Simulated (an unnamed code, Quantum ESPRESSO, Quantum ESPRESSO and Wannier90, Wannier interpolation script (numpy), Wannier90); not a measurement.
**Spin Hall response of Cd**

How well does Cd turn a charge current into a spin current?

Calculated with Quantum ESPRESSO and Wannier90; PBE, plane waves, spinors with spin–orbit coupling; Wannier interpolation.

## (1) Set-up

It takes space group P6_3/mmc (No. 194, hexagonal). Conventional cell: a = 2.979 Å, b = 2.979 Å, c = 5.618 Å, α = 90.00°, β = 90.00°, γ = 120.00°. Nearest to Cd lie 12 Cd at 2.98 to 3.29 Å.

The cell is taken from the Crystallography Open Database. 

## (2) Self-consistent run

Without spin–orbit coupling the spin Hall conductivity of a non-magnetic crystal vanishes, so the run uses two-component states. It also sets the energy scale for the windows of the Wannier step.

The input, scf.in:

```
&control
  calculation = 'scf', prefix = 'w', outdir = './tmp', pseudo_dir = './pseudo'
/
&system
  ibrav = 0, nat = 2, ntyp = 1
  ecutwfc = 104
  occupations = 'smearing', smearing = 'fd', degauss = 0.003675
  nbnd = 55
  noncolin = .true., lspinorb = .true.
/
&electrons
  conv_thr = 1e-09, mixing_beta = 0.4, mixing_mode = 'plain', electron_maxstep = 100
/
CELL_PARAMETERS angstrom
 2.97887000 0.00000000 0.00000000
 -1.48943500 2.57977709 0.00000000
 0.00000000 0.00000000 5.61765000
ATOMIC_SPECIES
 Cd 1.0 Cd.upf
ATOMIC_POSITIONS crystal
 Cd 0.33333333 0.66666667 0.25000000
 Cd 0.66666667 0.33333333 0.75000000
K_POINTS automatic
 10 10 5 0 0 0
```

Command:

```sh
OMP_NUM_THREADS=1 mpirun -n 2 pw.x -nk 2 -in scf.in > scf.out
```

The program printed:

```text
[excerpt: banner, timings and solver notes left out]
Program PWSCF v.7.5 starts
     bravais-lattice index     =            0
     lattice parameter (alat)  =       5.6292  a.u.
     unit-cell volume          =     291.3299 (a.u.)^3
     number of atoms/cell      =            2
     number of atomic types    =            1
     number of electrons       =        40.00
     number of Kohn-Sham states=           55
     kinetic-energy cutoff     =     104.0000  Ry
     charge density cutoff     =     416.0000  Ry
     scf convergence threshold =      1.0E-09
     mixing beta               =       0.4000
     number of iterations used =            8  plain     mixing
     Exchange-correlation= PBE
                           (   1   4   3   4   0   0   0)
     Non magnetic calculation with spin-orbit
     celldm(1)=   5.629248  celldm(2)=   0.000000  celldm(3)=   0.000000
     celldm(4)=   0.000000  celldm(5)=   0.000000  celldm(6)=   0.000000
     crystal axes: (cart. coord. in units of alat)
               a(1) = (   1.000000   0.000000   0.000000 )
               a(2) = (  -0.500000   0.866025   0.000000 )
               a(3) = (   0.000000   0.000000   1.885833 )
     reciprocal axes: (cart. coord. in units 2 pi/alat)
               b(1) = (  1.000000  0.577350 -0.000000 )
               b(2) = (  0.000000  1.154701  0.000000 )
               b(3) = (  0.000000 -0.000000  0.530270 )
     PseudoPot. # 1 for Cd read from file:
     ./pseudo/Cd.upf
     Pseudo is Norm-conserving + core correction, Zval = 20.0
     Generated using ONCVPSP code by D. R. Hamann
     atomic species   valence    mass     pseudopotential
     Cd               20.00     1.00000     Cd( 1.00)
     24 Sym. Ops., with inversion, found (12 have fractional translation)
   Cartesian axes
     site n.     atom                  positions (alat units)
         1        Cd     tau(   1) = (  -0.0000000   0.5773503   0.4714581  )
         2        Cd     tau(   2) = (   0.5000000   0.2886751   1.4143744  )
     number of k points=    42  Fermi-Dirac smearing, width (Ry)=  0.0037
                       cart. coord. in units 2pi/alat
        k(    1) = (   0.0000000   0.0000000   0.0000000), wk =   0.0020000
        k(    2) = (   0.0000000   0.0000000   0.1060540), wk =   0.0040000
        k(    3) = (   0.0000000   0.0000000   0.2121079), wk =   0.0040000
        k(    4) = (   0.0000000   0.1154701   0.0000000), wk =   0.0120000
        k(    5) = (   0.0000000   0.1154701   0.1060540), wk =   0.0240000
        k(    6) = (   0.0000000   0.1154701   0.2121079), wk =   0.0240000
        k(    7) = (   0.0000000   0.2309401   0.0000000), wk =   0.0120000
[... cut ...]
   -47.5201 -47.5201 -47.5198 -47.5198 -47.5120 -47.5120 -47.5095 -47.5095
     5.1896   5.1896   5.3175   5.3175   5.3507   5.3507   5.3880   5.3880
     5.8754   5.8754   6.0172   6.0172   6.0712   6.0712   6.2229   6.2229
     6.3254   6.3254   6.5017   6.5017  13.3909  13.3909  15.7180  15.7180
    16.1305  16.1305  17.8707  17.8707  19.1475  19.1475  20.3951  20.3951
    20.5920  20.5920  21.2223  21.2223  22.8467  22.8467  32.3729
          k = 0.3000 0.5196 0.1061 (  5221 PWs)   bands (ev):
   -88.2346 -88.2346 -88.2345 -88.2345 -53.3376 -53.3376 -53.3370 -53.3370
   -47.5206 -47.5206 -47.5198 -47.5198 -47.5115 -47.5115 -47.5094 -47.5094
     5.2123   5.2123   5.3160   5.3160   5.3298   5.3298   5.3674   5.3674
     5.8581   5.8581   6.0057   6.0057   6.0849   6.0849   6.2222   6.2222
     6.3585   6.3585   6.5092   6.5092  13.5923  13.5923  15.8767  15.8767
    16.3548  16.3548  16.7022  16.7022  19.0198  19.0198  19.2180  19.2180
    21.1179  21.1179  22.9409  22.9409  23.9882  23.9882  29.9673
          k = 0.3000 0.5196 0.2121 (  5227 PWs)   bands (ev):
   -88.2346 -88.2346 -88.2346 -88.2346 -53.3374 -53.3374 -53.3372 -53.3372
   -47.5214 -47.5214 -47.5199 -47.5199 -47.5109 -47.5109 -47.5092 -47.5092
     5.2263   5.2263   5.2744   5.2744   5.3472   5.3472   5.3644   5.3644
     5.8480   5.8480   5.9443   5.9443   6.1075   6.1075   6.2017   6.2017
     6.4402   6.4402   6.5180   6.5180  14.1970  14.1970  15.1913  15.1913
    16.6060  16.6060  17.0194  17.0194  17.6176  17.6176  18.0518  18.0518
    23.2677  23.2677  24.5215  24.5215  26.0881  26.0882  27.7816
     the Fermi energy is    14.7257 ev
!    total energy              =    -701.22288720 Ry
     estimated scf accuracy    <          1.9E-10 Ry
     smearing contrib. (-TS)   =      -0.00016328 Ry
     internal energy E=F+TS    =    -701.22272392 Ry
     The total energy is F=E-TS. E is the sum of the following terms:
     one-electron contribution =    -359.97041051 Ry
     hartree contribution      =     193.31675613 Ry
     xc contribution           =     -96.91165961 Ry
     ewald contribution        =    -437.65740993 Ry
     convergence has been achieved in   8 iterations
     XML data file, charge density, pseudopotentials, collected wavefunctions
     Called by init_run:
     Called by electrons:
     Called by c_bands:
     Called by *egterg:
     Called by h_psi:
                                        0.00s GPU  (     833 calls)
     General routines
     Parallel routines
=------------------------------------------------------------------------------=
   JOB DONE.
=------------------------------------------------------------------------------=
=------------------------------------------------------------------------------=
   JOB DONE.
=------------------------------------------------------------------------------=
```

Elapsed: 3.3 min, on 2 MPI ranks of Arm Neoverse V1, shared host; 6.7 min of CPU time.

This step gave:

```
Fermi energy : 14.73 eV
```

The run, held to time reversal, converged; its Fermi energy lies at 14.73 eV on this program's zero.

## (3) Reference path

A path that lies mostly off the mesh serves as the test of the interpolation.

The input, bands.in:

```
&control
  calculation = 'bands', prefix = 'w', outdir = './tmp', pseudo_dir = './pseudo', verbosity = 'low'
/
&system
  ibrav = 0, nat = 2, ntyp = 1
  ecutwfc = 104
  occupations = 'smearing', smearing = 'fd', degauss = 0.003675
  nbnd = 55
  noncolin = .true., lspinorb = .true.
/
&electrons
  conv_thr = 1e-09, mixing_beta = 0.4, mixing_mode = 'plain', electron_maxstep = 100, diago_full_acc = .true.
/
CELL_PARAMETERS angstrom
 2.97887000 0.00000000 0.00000000
 -1.48943500 2.57977709 0.00000000
 0.00000000 0.00000000 5.61765000
ATOMIC_SPECIES
 Cd 1.0 Cd.upf
ATOMIC_POSITIONS crystal
 Cd 0.33333333 0.66666667 0.25000000
 Cd 0.66666667 0.33333333 0.75000000
K_POINTS crystal_b
6
 0.00000000 0.00000000 0.00000000 10
 0.50000000 0.00000000 0.00000000 10
 0.33333333 0.33333333 0.00000000 10
 0.00000000 0.00000000 0.00000000 10
 0.00000000 0.00000000 0.50000000 10
 0.50000000 0.00000000 0.50000000 10
```

Command:

```sh
OMP_NUM_THREADS=1 mpirun -n 2 pw.x -nk 2 -in bands.in > bands.out
```

The program printed:

```text
[excerpt: banner, timings and solver notes left out]
[banner, memory and clock lines left out]
     bravais-lattice index     =            0
     lattice parameter (alat)  =       5.6292  a.u.
     unit-cell volume          =     291.3299 (a.u.)^3
     number of atoms/cell      =            2
     number of atomic types    =            1
     number of electrons       =        40.00
     number of Kohn-Sham states=           55
     kinetic-energy cutoff     =     104.0000  Ry
     charge density cutoff     =     416.0000  Ry
     Exchange-correlation= PBE
[...]
-88.2351 -88.2351 -88.2351 -88.2351 -53.3358 -53.3358 -53.3358 -53.3358
   -47.5260 -47.5260 -47.5260 -47.5260 -47.5000 -47.5000 -47.5000 -47.5000
     4.8667   4.8667   4.8667   4.8667   5.1339   5.1339   5.1339   5.1339
     6.0895   6.0895   6.0895   6.0895   6.4333   6.4333   6.4333   6.4333
     6.7751   6.7751   6.7751   6.7751  13.3079  13.3079  13.3079  13.3079
    14.9517  14.9517  14.9517  14.9517  22.8300  22.8300  22.8300  22.8300
    24.7745  24.7745  24.7745  24.7745  26.7076  26.7076  26.7076
     XML data file, pseudopotentials, collected wavefunctions
                                        0.00s GPU  (    1241 calls)
                                        0.00s GPU  (    1241 calls)
```

Wall time 4.1 min (2 MPI ranks); 8.2 min of CPU time.

## (4) Non-self-consistent run

This interface needs every point of a uniform mesh, without symmetry, and many empty states for the outer window.

The input, nscf.in:

```
&control
  calculation = 'nscf', prefix = 'w', outdir = './tmp', pseudo_dir = './pseudo', verbosity = 'low'
/
&system
  ibrav = 0, nat = 2, ntyp = 1
  ecutwfc = 104
  occupations = 'smearing', smearing = 'fd', degauss = 0.003675
  nbnd = 90
  noncolin = .true., lspinorb = .true.
  nosym = .true., noinv = .true.
/
&electrons
  conv_thr = 1e-09, mixing_beta = 0.4, mixing_mode = 'plain', electron_maxstep = 100, diago_full_acc = .true.
/
CELL_PARAMETERS angstrom
 2.97887000 0.00000000 0.00000000
 -1.48943500 2.57977709 0.00000000
 0.00000000 0.00000000 5.61765000
ATOMIC_SPECIES
 Cd 1.0 Cd.upf
ATOMIC_POSITIONS crystal
 Cd 0.33333333 0.66666667 0.25000000
 Cd 0.66666667 0.33333333 0.75000000
K_POINTS crystal
75
 0.0000000000 0.0000000000 0.0000000000 0.01333333
 0.0000000000 0.0000000000 0.3333333333 0.01333333
 0.0000000000 0.0000000000 0.6666666667 0.01333333
 ... (the rest of the uniform mesh)
```

Command:

```sh
OMP_NUM_THREADS=1 mpirun -n 2 pw.x -nk 2 -in nscf.in > nscf.out
```

The program printed:

```text
[excerpt: banner, timings and solver notes left out]
[banner, memory and clock lines left out]
     bravais-lattice index     =            0
     lattice parameter (alat)  =       5.6292  a.u.
     unit-cell volume          =     291.3299 (a.u.)^3
     number of atoms/cell      =            2
     number of atomic types    =            1
     number of electrons       =        40.00
     number of Kohn-Sham states=           90
     kinetic-energy cutoff     =     104.0000  Ry
     charge density cutoff     =     416.0000  Ry
[...]
32.5070  32.5070  32.9733  32.9733  33.2786  33.2786  34.0735  34.0735
    36.3401  36.3401  36.7627  36.7627  36.8781  36.8781  40.3373  40.3373
    40.8479  40.8479  42.7562  42.7562  43.0485  43.0485  43.3463  43.3463
    45.9629  45.9629  46.4281  46.4281  46.9346  46.9346  47.4831  47.4831
    48.4237  48.4237
     the Fermi energy is    14.2863 ev
     (compare with:    14.7257 eV, computed in scf)
     XML data file, pseudopotentials, collected wavefunctions
                                        0.00s GPU  (    2218 calls)
                                        0.00s GPU  (    2218 calls)
```

It took 14 min on 2 MPI ranks; 29 min of CPU time.

## (5) Overlaps, projections and spin matrices

Overlaps between neighbouring points give spreads and the position operator; the spin matrices serve the spin current.

The input, pw2wan.in:

```
&inputpp
  outdir = './tmp', prefix = 'w', seedname = 'w'
  write_mmn = .true., write_amn = .true., write_spn = .true., spn_formatted = .true.
/
```

Command:

```sh
OMP_NUM_THREADS=1 mpirun -n 2 pw2wannier90.x -in pw2wan.in > pw2wannier90.out
```

The program printed:

```text
[excerpt: banner, timings and solver notes left out]
[banner, memory and clock lines left out]
     Reading nscf_save data
     ./tmp/w.save/
     IMPORTANT: XC functional enforced from input :
     Exchange-correlation= PBE
                           (   1   4   3   4   0   0   0)
     Any further DFT definition will be discarded
     Please, verify this is what you really want
     Reading collected, re-writing distributed wavefunctions
      Spin CASE ( non-collinear )
  Wannier mode is: standalone
  -----------------
  *** Reading nnkp
  -----------------
[...]
-0.000005    0.577353    0.471458  1  1  1    1.000000
[... cut ...]
  *** Compute  A projections
  Number of local k points =       75
  AMN calculated
  ---------------
  *** Compute  M
  ---------------
  Number of local k points =       75
  MMN calculated
  ------------------
  *** Compute  Spin
  ------------------
  Number of local k points =       75
  SPIN calculated
  *** Orbital terms are not computed
  *** SHC terms are not computed
  ----------------
  *** Write bands
  ----------------
  *** Plot info is not printed
  *** Parity info is not printed
  ------------
  *** Stop pp
  ------------
     Internal routines:
     Internal routines:
```

Elapsed: 2 min, on 2 MPI ranks.

## (6) Wannier90

The subspace is chosen for smoothness across the zone with the frozen states kept; with no localisation steps the functions are the projections of the trial orbitals on that subspace.

The input, w.win:

```
num_wann = 36
num_bands = 74
exclude_bands = 1-16
dis_win_max = 44.44
dis_froz_max = 17.73
dis_num_iter = 40
dis_conv_tol = 1e-7
dis_mix_ratio = 0.8
num_iter = 0
conv_tol = 1e-6
conv_window = 4
num_print_cycles = 50
guiding_centres = true
spinors = true
spn_formatted = true
write_u_matrices = true
begin projections
f=0.333333,0.666667,0.250000:s;p;d
f=0.666667,0.333333,0.750000:s;p;d
end projections
begin unit_cell_cart
ang
 2.97887000 0.00000000 0.00000000
 -1.48943500 2.57977709 0.00000000
 0.00000000 0.00000000 5.61765000
end unit_cell_cart
begin atoms_frac
Cd 0.33333333 0.66666667 0.25000000
Cd 0.66666667 0.33333333 0.75000000
end atoms_frac
mp_grid = 5 5 3
begin kpoints
 0.0000000000 0.0000000000 0.0000000000
 0.0000000000 0.0000000000 0.3333333333
 0.0000000000 0.0000000000 0.6666666667
 ... (the rest of the uniform mesh)
end kpoints
```

Command:

```sh
OMP_NUM_THREADS=1 mpirun -n 2 wannier90.x w > wannier90.out
```

The program printed:

```text
[excerpt: banners, tables of k-points and intermediate centres left out]
                                    SYSTEM
                                    ------
                              Lattice Vectors (Ang)
                    a_1     2.978870   0.000000   0.000000
                    a_2    -1.489435   2.579777   0.000000
                    a_3     0.000000   0.000000   5.617650
                   Unit Cell Volume:      43.17063  (Ang^3)
                        Reciprocal-Space Vectors (Ang^-1)
                    b_1     2.109251   1.217777  -0.000000
                    b_2     0.000000   2.435554   0.000000
                    b_3     0.000000  -0.000000   1.118472
 *----------------------------------------------------------------------------*
 |   Site       Fractional Coordinate          Cartesian Coordinate (Ang)     |
 +----------------------------------------------------------------------------+
 | cd   1   0.33333   0.66667   0.25000   |   -0.00000   1.71985   1.40441    |
 | cd   2   0.66667   0.33333   0.75000   |    1.48944   0.85993   4.21324    |
 *----------------------------------------------------------------------------*
                                ------------
                                K-POINT GRID
[... cut ...]
  WF centre and spread   18  (  0.000006,  1.720738,  1.404413 )     0.59694671
  WF centre and spread   19  (  1.489437,  0.859924,  4.213238 )     2.17774235
  WF centre and spread   20  (  1.489437,  0.859924,  4.213238 )     2.17774235
  WF centre and spread   21  (  1.489441,  0.859922,  4.213238 )     2.30682835
  WF centre and spread   22  (  1.489441,  0.859922,  4.213238 )     2.30682835
  WF centre and spread   23  (  1.489434,  0.836790,  4.213238 )     2.14040305
  WF centre and spread   24  (  1.489434,  0.836790,  4.213238 )     2.14040305
  WF centre and spread   25  (  1.489438,  0.884891,  4.213238 )     2.14056394
  WF centre and spread   26  (  1.489438,  0.884891,  4.213238 )     2.14056394
  WF centre and spread   27  (  1.489434,  0.859926,  4.213238 )     0.59601333
  WF centre and spread   28  (  1.489434,  0.859926,  4.213238 )     0.59601333
  WF centre and spread   29  (  1.489429,  0.861114,  4.213238 )     0.59901316
  WF centre and spread   30  (  1.489429,  0.861114,  4.213238 )     0.59901316
  WF centre and spread   31  (  1.489435,  0.858729,  4.213238 )     0.59901353
  WF centre and spread   32  (  1.489435,  0.858729,  4.213238 )     0.59901353
  WF centre and spread   33  (  1.489432,  0.860817,  4.213238 )     0.59694723
  WF centre and spread   34  (  1.489432,  0.860817,  4.213238 )     0.59694723
  WF centre and spread   35  (  1.489429,  0.859039,  4.213238 )     0.59694672
  WF centre and spread   36  (  1.489429,  0.859039,  4.213238 )     0.59694672
  Sum of centres and spreads ( 26.809830, 46.435987,101.117700 )    47.01388655
         Spreads (Ang^2)       Omega I      =    27.313424589
        ================       Omega D      =     0.017091719
                               Omega OD     =    19.683370359
    Final Spread (Ang^2)       Omega Total  =    47.013886667
 Writing checkpoint file w.chk... done
 *---------------------------------------------------------------------------*
 |                               PLOTTING                                    |
 *---------------------------------------------------------------------------*
 *===========================================================================*
 *===========================================================================*
 All done: wannier90 exiting
```

Wannier90's subspace iteration was stopped at its cap, which is common practice; the check of the interpolation is the first test of the model.

This step gave:

- gauge-invariant spread: 27.31 Å²
- diagonal spread: 0.01709 Å²
- off-diagonal spread: 19.68 Å²
- total spread: 47.01 Å²

[end of part 1 of 2]

[Logs and program files are shortened in this print: banners, set-up blocks, solver, clock and traceback lines can be left out without a mark of their own.]

[Logs are printed without paths, hosts, clocks, repeated set-up lines and the standing remarks that a program may print on its own settings, such as how far it seeks lower states.]

[Hosts, paths, dates, database ids (printed as entryN), source tags and the programs' standing remarks are cut or masked in the printed files.]

[Where a cell is said to come from a database of computed structures, the database is the Materials Project.]

[Lattice constants of own cells that a recipe calls measured were typed without a cited source.]
